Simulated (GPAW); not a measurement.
Entries from a set of simulations; values are calculated unless marked as measured.

**Energy-loss spectra of ZnSe (Stilleite) at finite momentum**

Symmetry: F-43m, No. 216, cubic system. The conventional cell has a = 5.668 Å, b = 5.668 Å, c = 5.668 Å, α = 90.00°, β = 90.00°, γ = 90.00°. Nearest to Se lie 4 Zn at 2.45 Å. Nearest to Zn lie 4 Se at 2.45 Å. Farther neighbours and most contacts between anions are not listed.

- method: DFT, LDA, plane-wave PAW (GPAW data sets), scalar-relativistic, RPA, finite momentum transfer (and 3 further levels or steps)
- program: GPAW 26.7.0
- settings of one run: response mesh 12×12×12, line width 0.1 eV, local field cutoff 50 eV, cutoff 500 eV, momentum 0.16 Å⁻¹, RPA kernel
- cost: 4 runs, 4.3 min in all on 1 thread of Arm Neoverse V1, shared host (the runs of this entry)
- notes: The window ends at 30 eV, and stronger loss can lie above it. Excitons are missing, and the LDA gap shifts the onset of loss.
- centre of weight of the strongest loss peak in the window (loss at finite momentum, q = 0.16 per Å): 16.4 eV
- centre of weight of the strongest loss peak in the window (loss with ALDA, q = 0.48 per Å): 17.8 eV

At q = 0.16 Å⁻¹ the loss function has distinct maxima near 15.6 eV, 17.4 eV, 19.1 eV and 24.5 eV.  Heights and fine structure depend on the k-mesh and the broadening typed.

[Hosts, paths, dates, database ids (printed as entryN), source tags and the programs' standing remarks are cut or masked in the printed files.]
